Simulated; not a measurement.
# Quasiparticle gap of CdIn2S4 (Cadmoindite), part 2 of 2

Aim: the quasiparticle gap of CdIn2S4 (Cadmoindite), starting from LDA.

LDA, then G0W0 on it, plane waves, PAW. Known limits of the many-body steps: finite bands, screening cutoff and k mesh; no spin-orbit coupling in G0W0; d shells not analysed; screening cutoff under 40 eV in some runs.

So far. Step 2 (The LDA band structure): Over mesh and path the gap is 1.140 eV, from k = (0.300, 0.300, 0.600) to k = Γ. The least direct gap found is 1.242 eV, at k = Γ. On the 4×4×4 mesh alone the same run gives 1.150 eV, so that mesh misses an edge of LDA: 1.150 − 1.140 = +0.010 eV. Step 3 (One-shot GW): Over all 3 irreducible mesh points the G0W0 gap is 2.127 eV, from k = (0.000, 0.000, -0.500) to k = Γ. The LDA gap of this run on the mesh is 1.173 eV.

In doubt: masses and optical values from hybrid runs of this build are listed as unsure (in some of the runs), which bears on the screening that GW takes from such a start.

**4. Spin-orbit coupling in LDA**

This run has two-component orbitals with spin-orbit coupling.

This step: DFT, LDA with spin-orbit coupling, plane waves, PAW.

The input, input.yaml:

```yaml
crystal:
  lattice:
    - [0.0, 5.3985, 5.3985]
    - [5.3985, 0.0, 5.3985]
    - [5.3985, 5.3985, 0.0]
  atoms:
    - { symbol: Cd, position: [0.0, 0.0, 0.0] }
    - { symbol: Cd, position: [0.25, 0.25, 0.25] }
    - { symbol: In, position: [0.625, 0.625, 0.625] }
    - { symbol: In, position: [0.125, 0.625, 0.625] }
    - { symbol: In, position: [0.625, 0.625, 0.125] }
    - { symbol: In, position: [0.625, 0.125, 0.625] }
    - { symbol: S, position: [0.386, 0.386, 0.386] }
    - { symbol: S, position: [0.408, 0.864, 0.864] }
    - { symbol: S, position: [0.386, 0.386, 0.842] }
    - { symbol: S, position: [0.864, 0.408, 0.864] }
    - { symbol: S, position: [0.842, 0.386, 0.386] }
    - { symbol: S, position: [0.864, 0.864, 0.864] }
    - { symbol: S, position: [0.386, 0.842, 0.386] }
    - { symbol: S, position: [0.864, 0.864, 0.408] }
kpoints:
  mp_grid: { grid: [4, 4, 4] }
  band_path:
    path:
      - [0.0, 0.0, 0.0]
      - [0.5, 0.0, 0.5]
      - [0.625, 0.25, 0.625]
      - [0.375, 0.375, 0.75]
      - [0.5, 0.5, 0.5]
      - [0.5, 0.25, 0.75]
      - [0.3, 0.3, 0.6]
    npoints: 1
hamiltonian:
  xc: lda
scf:
  occupations: { method: fermi_dirac, width: 0.02 }
  n_extra_bands: 16
magnetization:
  noncollinear: true
  spin_orbit: true
output:
  eigenvalues: true
```

Started as:

```
dft run input.yaml --threads 3 --pin off --max-ram 92160MiB --backend cuda --events-out ev --progress --plain --runs-dir out --devices 1 --max-vram 13GiB
```

Numbers of over 12 decimals in the logs are rounded to 6 here.

Output:

```text
[...]
GPUs: using 1 of 1 available (devices: 1).
[...]
non-collinear run that drives no moment, with spin-orbit: no starting moment large enough to seed its density (crystal.atoms[].spin), no starting occupations that ask for one, no magnetisation constraint and no magnetic field, so the semilocal B_xc is pinned to zero
[...]
GPU FFT provider: cuFFT
GPU libraries: cuBLAS 13.8.2, cuFFT 12.4.0, cuSOLVER 12.3.4
Crystal: 14 atoms, lattice volume = 314.666 Å³
Basis set: ecut = 420 eV, 6183 PW (Γ)
Bands: 156, of which v1, the nominal top of the filled ones, is band 140 counted from 1 (139 counted from 0)
Symmetry: 48 space group operations + 48 with time reversal
[...]
k-points: 8 of 64
Projection manifold: j_resolved (fully-relativistic pseudo-atomic orbitals)
[...]
GPU buffer pool allocated for 157464 grid points (all kernels)
[...]
SCF iter   1: F=—  HF=-45042.843943 eV  |F-HF|=—  |Δ(HF+E_count)|=         —  Δρ=3.25e-2  dr2=2.72e0  dr2_m=0.00e0 (ungated)  ethr=3.10e-3  |M|=0.00e0 ∫|m|=0.00e0 μB  |m|>n=0.0e0 m-floor=0.0e0 τ_xc=0.0e0  β_m=0.30  ⟨swp⟩=7.2  Hψ=3067  notcnv=0  defer=2
[...]
spin=Noncollinear: Resta preconditioning applied to the charge; magnetization (m_x, m_y, m_z) channels mix plain (no charge-response kernel on spin).
SCF iter   2: F=—  HF=-45042.302540 eV  |F-HF|=—  |Δ(HF+E_count)|=   5.41e-1  Δρ=2.17e-2  dr2=1.17e0  dr2_m=0.00e0 (ungated)  ethr=1.95e-3  |M|=0.00e0 ∫|m|=0.00e0 μB  |m|>n=0.0e0 m-floor=0.0e0 τ_xc=0.0e0  β_m=0.57  ⟨swp⟩=1.5  Hψ=759  notcnv=0  defer=26
[...]
SCF iter   9: F=-45041.964116 eV  HF=-45041.964116 eV  |F-HF|=2.73e-9  |Δ(HF+E_count)|=   4.04e-9  Δρ=1.77e-6  dr2=1.19e-8  dr2_m=0.00e0 (ungated)  ethr=7.14e-11  |M|=0.00e0 ∫|m|=0.00e0 μB  |m|>n=0.0e0 m-floor=0.0e0 τ_xc=0.0e0  ⟨swp⟩=9.9  Hψ=2017  notcnv=0
SCF 1 converged in 9 iterations: F = -45041.964116 eV  dr2 = 1.19e-8
[...]
SCF converged after 9 iterations
Magnetization: |M| = 0.0000 μB,  M = (+0.0000, +0.0000, +0.0000) μB
Absolute magnetization: 0.0000 μB (∫|m|)
  site 0: m = (+0.0000, +0.0000, +0.0000) μB, |m| = 0.0000 μB  (R = 1.05 Å)
  site 1: m = (+0.0000, +0.0000, +0.0000) μB, |m| = 0.0000 μB  (R = 1.05 Å)
  site 2: m = (+0.0000, +0.0000, +0.0000) μB, |m| = 0.0000 μB  (R = 1.07 Å)
  site 3: m = (+0.0000, +0.0000, +0.0000) μB, |m| = 0.0000 μB  (R = 1.07 Å)
  site 4: m = (+0.0000, +0.0000, +0.0000) μB, |m| = 0.0000 μB  (R = 1.07 Å)
  site 5: m = (+0.0000, +0.0000, +0.0000) μB, |m| = 0.0000 μB  (R = 1.07 Å)
  site 6: m = (+0.0000, +0.0000, +0.0000) μB, |m| = 0.0000 μB  (R = 1.05 Å)
  site 7: m = (+0.0000, +0.0000, +0.0000) μB, |m| = 0.0000 μB  (R = 1.05 Å)
  site 8: m = (+0.0000, +0.0000, +0.0000) μB, |m| = 0.0000 μB  (R = 1.05 Å)
  site 9: m = (+0.0000, +0.0000, +0.0000) μB, |m| = 0.0000 μB  (R = 1.05 Å)
  site 10: m = (+0.0000, +0.0000, +0.0000) μB, |m| = 0.0000 μB  (R = 1.05 Å)
  site 11: m = (+0.0000, +0.0000, +0.0000) μB, |m| = 0.0000 μB  (R = 1.05 Å)
  site 12: m = (+0.0000, +0.0000, +0.0000) μB, |m| = 0.0000 μB  (R = 1.05 Å)
  site 13: m = (+0.0000, +0.0000, +0.0000) μB, |m| = 0.0000 μB  (R = 1.05 Å)
Free energy (F): -45041.964116 eV
[...]
Internal energy: -45041.964116 eV  (E = F + TS)
E sigma→0 (E₀):  -45041.964116 eV
Fermi energy:    7.387803 eV
[...]
--- Band table (eV; the first three rows and the last of 8) ---
  k-point 0: bands = [... 136 lower, 6.7042, 6.7042, 6.7042, 6.7042, 7.9347, 7.9347, 8.6883, 8.6883, ... 12 higher]
  k-point 1: bands = [... 136 lower, 6.6835, 6.6835, 6.7248, 6.7248, 8.9583, 8.9583, 9.1849, 9.1849, ... 12 higher]
  k-point 2: bands = [... 136 lower, 6.7155, 6.7155, 6.7556, 6.7556, 9.6932, 9.6932, 9.8146, 9.8146, ... 12 higher]
  k-point 7: bands = [... 136 lower, 6.5546, 6.5546, 6.5657, 6.5657, 10.2222, 10.2222, 10.2440, 10.2440, ... 12 higher]
```

Elapsed: 9.1 s, on 1 × NVIDIA H100 80GB HBM3 (shared by 6 runs) with 3 threads of AMD EPYC 7R13 (Zen 3), shared host; peak memory 1.3 GiB; 12 s of CPU time.

Numbers from this step:

- gap: 1.142 eV
- valence top at: k = (0.300, 0.300, 0.600)
- conduction bottom at: Γ
- least direct gap: 1.231 eV

Over mesh and listed points the gap is 1.142 eV, from k = (0.300, 0.300, 0.600) to k = Γ. The least direct gap found is 1.231 eV, at k = Γ. On the 4×4×4 mesh alone the same run gives 1.151 eV, so that mesh misses an edge of LDA+SOC: 1.151 − 1.142 = +0.009 eV. LDA+SOC against LDA: 1.142 − 1.140 = +0.002 eV, with the same mesh, set of files (read in its fully relativistic form for the spin-orbit run) and cutoff, and both edges at the same k points. The spin-orbit run sees mesh and listed points alone, so its gap is an upper bound: the coupling can move an edge off these points, and the change over the zone, its sign included where it is small, is not known.

**5. Side by side**

Each gap is the least one over the points named; times are wall times on shared hosts, not benchmarks. A G0W0 time includes the run's own self-consistent start. Runs with listed points see these and the mesh alone, so an edge that moves elsewhere is missed. Rows marked * are further runs, not shown as steps, whose inputs differ from the G0W0 step on the same start in the columns given; solver thresholds can differ too.

```csv
level,mesh,"files, cutoff","bands summed, screening",points,gap (eV),valence top,conduction bottom,least direct gap (eV),time
LDA,4×4×4,"soft_2 PAW, 420 eV",-,mesh and path,1.140,"(0.300, 0.300, 0.600)",Γ,1.242,11 s
LDA+SOC,4×4×4,"soft_2 PAW, 420 eV",-,mesh and listed points,1.142,"(0.300, 0.300, 0.600)",Γ,1.231,9.1 s
G0W0@LDA*,2×2×2,"soft_2 PAW, 420 eV","244, 39 eV",all 3 irreducible mesh points,2.142,"(0.000, 0.000, -0.500)",Γ,2.204,11 s
G0W0@LDA*,2×2×2,"soft_2 PAW, 420 eV","562, 78 eV",all 3 irreducible mesh points,2.108,"(0.000, 0.000, -0.500)",Γ,2.170,13 s
G0W0@LDA,2×2×2,"soft_2 PAW, 420 eV","1129, 130 eV",all 3 irreducible mesh points,2.127,"(0.000, 0.000, -0.500)",Γ,2.187,35 s
G0W0@LDA*,2×2×2,"soft_2 PAW, 420 eV","1129, 130 eV, plasmon pole",all 3 irreducible mesh points,2.171,"(0.000, 0.000, -0.500)",Γ,2.237,22 s
```

Computed less measured, in eV, for the reports listed at the start; nothing is added to the computed values:

```csv
row,computed (eV),2.35 eV (2007),2.3 eV (2024)
"LDA, gap",1.140,−1.210,−1.160
"LDA+SOC, gap",1.142,−1.208,−1.158
"G0W0@LDA, gap",2.127,−0.223,−0.173
"G0W0@LDA, least direct gap",2.187,−0.163,−0.113
```

**6. Results**

| Quantity | Value |
| --- | --- |
| LDA gap over mesh and path | 1.140 eV, from k = (0.300, 0.300, 0.600) to k = Γ |
| G0W0@LDA gap over all 3 irreducible mesh points | 2.127 eV, from k = (0.000, 0.000, -0.500) to k = Γ |
| LDA+SOC gap over mesh and listed points | 1.142 eV |
| GW settings | 2×2×2 mesh, 1059 empty bands, screening to 130 eV |
| known limits | finite bands, screening cutoff and k mesh; no spin-orbit coupling in G0W0; d shells not analysed; screening cutoff under 40 eV in some runs |

In words: Over all 3 irreducible mesh points the G0W0 gap is 2.127 eV, from k = (0.000, 0.000, -0.500) to k = Γ. The LDA gap of this run on the mesh is 1.173 eV. The two states that bound the G0W0 gap lie that far apart at the start, so the correction of the gap is 2.127 − 1.173 = +0.954 eV. The valence state moves by 6.335 − 6.767 = −0.432 eV and the conduction state by 8.462 − 7.941 = +0.521 eV, on the run's own scale; with 244 bands the edge states move by +0.151 and +1.120 eV, so the split between the edges depends on the bands and cutoff. Over mesh and path, LDA puts the valence top at k = (0.300, 0.300, 0.600), where no G0W0 correction was computed. The G0W0 gap over the whole zone is therefore not known from this run; at its settings it can only be equal to or under the 2.127 eV found, and no correction is carried over from another point. For the start itself the gap is 1.140 eV over mesh and path and 1.173 eV on the mesh of the G0W0 run, in runs that differ in mesh (4×4×4 and 2×2×2). From 244 bands and 39 eV to 1129 bands and 130 eV the gap moves by 2.127 − 2.142 = −0.015 eV (rung by rung 2.142, 2.108, 2.127 eV); bands and screening cutoff rise together, so their parts are not told apart. The gap turns back along the series (2.142, 2.108, 2.127 eV), so no line is drawn and the limit is not known. With the plasmon pole model in place of the contour deformation model and all else as in the G0W0@LDA row with 1129 bands, the gap differs by 2.171 − 2.127 = +0.044 eV. G0W0 on other starts in this series, not shown as steps and not all at these settings: 2.824 eV on HSE06 (2×2×2, soft_2 PAW, 1129 bands, 130 eV) and 3.023 eV on PBE0 (2×2×2, soft_2 PAW, 1129 bands, 130 eV). LDA+SOC against LDA: 1.142 − 1.140 = +0.002 eV, with the same mesh, set of files (read in its fully relativistic form for the spin-orbit run) and cutoff, and both edges at the same k points. The spin-orbit run sees mesh and listed points alone, so its gap is an upper bound: the coupling can move an edge off these points, and the change over the zone, its sign included where it is small, is not known. What spin-orbit coupling does to the G0W0 levels was not computed, so no sum with the G0W0 gap is formed. Against experiment, G0W0@LDA at 2.127 eV lies −0.223 eV from 2.35 eV (2007) and −0.173 eV from 2.3 eV (2024). The differences hold parts that these runs do not separate: finite bands, cutoffs and mesh, points of the zone that were not corrected, the start of G0W0, spin-orbit coupling missing from it, static nuclei, no electron-hole attraction, and what each experiment reads as the gap. How much each gives is not known from the steps shown. The G0W0 runs are scalar-relativistic. One-shot GW is known to converge slowly in bands for compounds with shallow d shells. The cell holds Cd and In; the filling of the d shell and its place against the gap were not analysed here. No pair of G0W0 runs that differ in the mesh alone is shown (2×2×2 is a supercell whose nearest images lie 15 Å apart), so the error from the mesh is not known here. G0W0@LDA runs of this series with other atomic data on the same mesh, not shown as steps, give 2.127 eV (hard PAW, 710 eV, 1655 bands, screening to 169 eV); where bands and cutoffs differ too, the part of the files is not isolated. A screening cutoff under 40 eV is crude: G0W0@LDA with 244 bands at 39 eV.

[Paths, hosts, dates, memory and timing lines, banners, echoed tables and standing remarks are left out of the program output.]

[Logs are printed without paths, hosts, clocks, repeated set-up lines and the standing remarks that a program may print on its own settings, such as how far it seeks lower states.]

[Runs of the session that timed out or met a known fault of the program may be left out.]

[Cells called generated may have been cut or substituted from an entry of the Crystallography Open Database or the Materials Project.]

[Hosts, paths, dates, database ids (printed as entryN), source tags and the programs' standing remarks are cut or masked in the printed files.]

[Where an RPA ε∞ is given, it is that of the G0W0 mesh and is not shown converged in it. Names of k-points follow the symmetry that the program found, which can be lower than the space group named. Band edges on a path are those of the sampled points; other points can move an edge, and change direct to indirect where valleys lie close.]

[Hybrid gaps are those of their k-mesh and are not shown converged in it.]
